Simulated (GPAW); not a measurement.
# Bismuth oxychloride: the rise of the in-plane dielectric function from a bootstrap long-range kernel

Bismuth oxychloride, BiOCl, is used as a pearlescent pigment, and its lustre depends on a high refractive index in the visible. An index calculated in the random-phase approximation (RPA) leaves out the attraction between the excited electron and its hole. A kernel −α/q² restores part of it at almost no cost. How much does it raise the dielectric function for a field in the layers, at zero frequency and below the absorption edge? The first attempt below contains an error in the step to finite frequency. It is found and corrected further on.

## From the Dyson equation to a closed form

The crystal is the tetragonal, layered phase. Only the electrons respond here; the ions are held still, so "static" means the electronic constant. In atomic units, the response without the long-range Coulomb term obeys the matrix equation

χ̄ = χ₀ + χ₀(v̄ + f_xc)χ̄

where χ₀ is the response of independent particles and v̄ is the Coulomb interaction without its long-range part. The macroscopic dielectric function follows from the head, the element with both reciprocal-lattice vectors zero:

ε = 1 − v₀χ̄₀₀, v₀ = 4π/q²

The first approximation is to let f_xc = −α/q² act on the head alone. Then, exactly for the head,

1/χ̄₀₀ = 1/χ̄_RPA,₀₀ − f_xc

and, with χ̄₀₀ = −(ε − 1)/v₀,

ε − 1 = (ε_RPA − 1) / [1 − (α/4π)(ε_RPA − 1)]

The bootstrap condition f_xc = ε⁻¹(0)/χ₀(0) fixes the strength:

α/4π = 1/[ε(0)(ε₀ − 1)]

Here ε₀ is the static constant of independent particles. With x = ε_RPA(0) − 1 and x₀ = ε₀ − 1, the last two relations combine to

x₀ε² − (x + x₀ + xx₀)ε + x = 0

The larger root is the physical one, since the smaller lies below 1. Dividing by x₀ε shows what governs the rise:

ε − ε_RPA = (x/x₀)(1 − 1/ε)

For a large ε and weak local fields the rise therefore tends to one unit, whatever the material.

| quantity | symbol | value | unit | origin |
| --- | --- | --- | --- | --- |
| origin of the cell | cell | measured (diffraction) | – | structure |
| k-point mesh of the calculation | k | 8×8×4 | – | setting of the run |
| cutoff for local fields | E_LF | 60 | eV | setting of the run |
| Lorentzian broadening of the spectrum | η | 0.1 | eV | setting of the run |
| least direct gap on the mesh, scissors shift included | E_g^dir | 3.802 | eV | computed [1] |
| scissors shift in both calculations | Δ | 1 | eV | chosen condition |
| static RPA dielectric constant with local fields | ε_RPA(0) | 5.865 | – | computed [2] |
| photon energy below the edge | E_b | 2.663 | eV | chosen condition |
| RPA ε₁ there | ε_RPA(E_b) | 6.816 | – | computed [2] |
| static constant without local fields (independent particles) | ε_IP(0) | 6.316 | – | computed [2] |

[1] Computed: GPAW 26.7.0, DFT, LDA, plane-wave PAW (GPAW data sets), scalar-relativistic, bands on a dense mesh at fixed density.

[2] Computed: GPAW 26.7.0, DFT, LDA, plane-wave PAW (GPAW data sets), scalar-relativistic, linear-response TDDFT, optical limit.

## The static constant

The two susceptibilities are

x = 5.865 − 1 = 4.865

x₀ = 6.316 − 1 = 5.316

A shortcut sets ε₀ ≈ ε_RPA, hence x₀ = x, and needs only the RPA constant:

ε⁽¹⁾(0) = 1 + x/2 + √(x²/4 + x) = 1 + 4.865/2 + √(4.865²/4 + 4.865) = 6.716

With ε₀ kept, the linear coefficient is

b = x + x₀ + xx₀ = 4.865 + 5.316 + 4.865 × 5.316 = 36.04

and the root is

ε(0) = [b + √(b² − 4xx₀)]/(2x₀) = [36.04 + √(36.04² − 4 × 4.865 × 5.316)]/(2 × 5.316) = 6.642

The rise over the RPA is

δε = 6.642 − 5.865 = 0.777

It stays below one unit because x/x₀ is 0.915 and 1 − 1/ε is about 0.85. The strength of the kernel, a pure number in these units, is

α = 4π/[ε(0)x₀] = 4π/(6.642 × 5.316) = 0.356

## Below the edge

At E_b = 2.663 eV, in the blue and below the least direct gap of 3.802 eV, absorption is neglected and the static α is retained. The kernel enhances the RPA susceptibility through the denominator:

ε(E_b) = 1 + (6.816 − 1)/[1 − 0.356 × (6.816 − 1)] = −4.433

A negative value would make the crystal reflect like a metal in a range where it is taken to be transparent. There ε₁ should instead climb with photon energy from its static value of 6.642.

The same expression also fails at zero frequency. Its denominator, 1 − 0.356 × 4.865, is about −0.7. If α were turned up from zero, this denominator would pass through zero on the way, and the static response would diverge. That would be an instability of the ground state, and it contradicts the finite constant already found with this very α.

The fault is a missing 4π. The kernel enters the dielectric function through its ratio to the Coulomb potential,

f_xc/v₀ = (−α/q²)/(4π/q²) = −α/4π

and the step used α itself. With the factor restored,

ε(E_b) = 1 + (6.816 − 1)/[1 − 0.356 × (6.816 − 1)/(4π)] = 1 + 5.816/0.8352 = 7.963

The refractive index, with absorption neglected, is

n(E_b) = √7.963 = 2.822

A bound exciton would appear as a zero of the corrected denominator below the edge. That requires an RPA value of

ε_c = 1 + 4π/α = 1 + 4π/0.356 = 36.3

This is far above the 6.816 at E_b. Since ε_RPA stays finite at a three-dimensional band edge, so weak a kernel is not expected to bind a pair.

| step | symbol | value | unit |
| --- | --- | --- | --- |
| static RPA susceptibility | x | 4.865 | – |
| independent-particle susceptibility | x_0 | 5.316 | – |
| static constant, bootstrap with ε₀ ≈ ε_RPA | ε^(1)(0) | 6.716 | – |
| linear coefficient of the quadratic | b | 36.04 | – |
| static constant, bootstrap with ε₀ kept | ε(0) | 6.642 | – |
| strength of the kernel | α | 0.356 | – |
| rise over the RPA | δε | 0.777 | – |
| ε₁ at the chosen energy with the kernel | ε(E_b) | 7.963 | – |
| refractive index there | n(E_b) | 2.822 | – |
| RPA ε₁ needed for a bound exciton | ε_c | 36.3 | – |

## Against the full matrix

The reference is a fuller calculation, not a measurement. It solves the matrix equation with the kernel on all reciprocal-lattice vectors, starting from the same level of band structure (LDA with a scissors shift of 1 eV). Both sides use the bootstrap condition, so the comparison tests the restriction of the kernel to the head, not the condition itself.

| quantity | estimate | reference | unit | estimate less reference |
| --- | --- | --- | --- | --- |
| static constant, against the full matrix solution with the kernel on all reciprocal-lattice vectors | 6.642 | 6.652 (a) | – | −0.010 (−0.2 %) |
| static constant with ε₀ ≈ ε_RPA, same reference | 6.716 | 6.652 (a) | – | +0.064 (+1.0 %) |
| rise over the RPA | 0.777 | 0.787 (a) | – | −0.010 (−1.3 %) |
| ε₁ below the edge | 7.963 | 7.976 (a) | – | −0.013 (−0.2 %) |

(a) Full calculation, as in [2].

Most of each dielectric constant is already contained in the RPA input, so the rise is the fairer test. The closed form gives 0.777 against 0.787, which is 1.3 % too low.

The sign and size of this miss can be argued from the neglected part of the kernel. At finite reciprocal-lattice vectors it weakens the Coulomb interaction by the fraction α/4π, about 3 %. That interaction produces the local fields, which lower the static constant by 6.316 − 5.865 = 0.451. Weakening them by 3 % gives back about 0.01, which is the size of the miss. The same argument gives the direction of the small miss at E_b.

The shortcut errs the other way, by +0.064. Its smaller denominator makes the kernel too strong, and the error grows with the local fields.

## What the kernel does for BiOCl

The kernel raises the static constant by 0.777, or about 13 %. At 2.663 eV it raises ε₁ by 7.963 − 6.816 = 1.147, or about 17 %. The effect grows towards the edge because the same α acts on a larger susceptibility.

The static rise is largely a property of the bootstrap condition. If both susceptibilities were wrong by 10 %, the RPA constant would shift by about 0.5, but the rise by only about 0.01. Its stability is therefore no evidence that the electron–hole attraction in BiOCl has been captured correctly.

The absolute constants and the index carry the errors of the LDA bands, the chosen scissors shift and the omitted spin–orbit coupling, which matters for the bismuth-derived conduction states. Near the edge the model is weaker still. It moves strength to lower energy, but one static α cannot produce a series of bound states. The gap of BiOCl is also indirect, and the weak phonon-assisted absorption below the direct gap lies outside this response.

The same law gives the dielectric constant for a field across the layers, once the RPA and independent-particle constants for that direction are put in. Local fields are usually stronger there, so that case would test more severely whether the kernel may be confined to the head.

Measured cost of this study's runs, whether or not they are used above (GPAW, LDA, BiClO, 6 atoms, cutoff 450 eV), on shared hosts:

| run | k-mesh | local-field cutoff | hardware | runs | wall time |
| --- | --- | --- | --- | --- | --- |
| SCF | 6×6×3 | – | 1 thread of Arm Neoverse V1 | 1 | 30 s |
| SCF | 6×6×3 | – | 1 thread of Intel Xeon 6975P-C (Granite Rapids) | 1 | 14 s |
| states at fixed density | 8×8×4 | – | 1 thread of Arm Neoverse V1 | 1 | 3.9 min |
| dielectric function | 8×8×4 | 60 eV | 1 thread of Intel Xeon 6975P-C (Granite Rapids) | 2 | 18 to 20 s each |

Each time is that of one step. Some steps read the files of earlier runs, which need not all be listed here.

[Starting structures of one or more of these runs were taken from the Crystallography Open Database.]
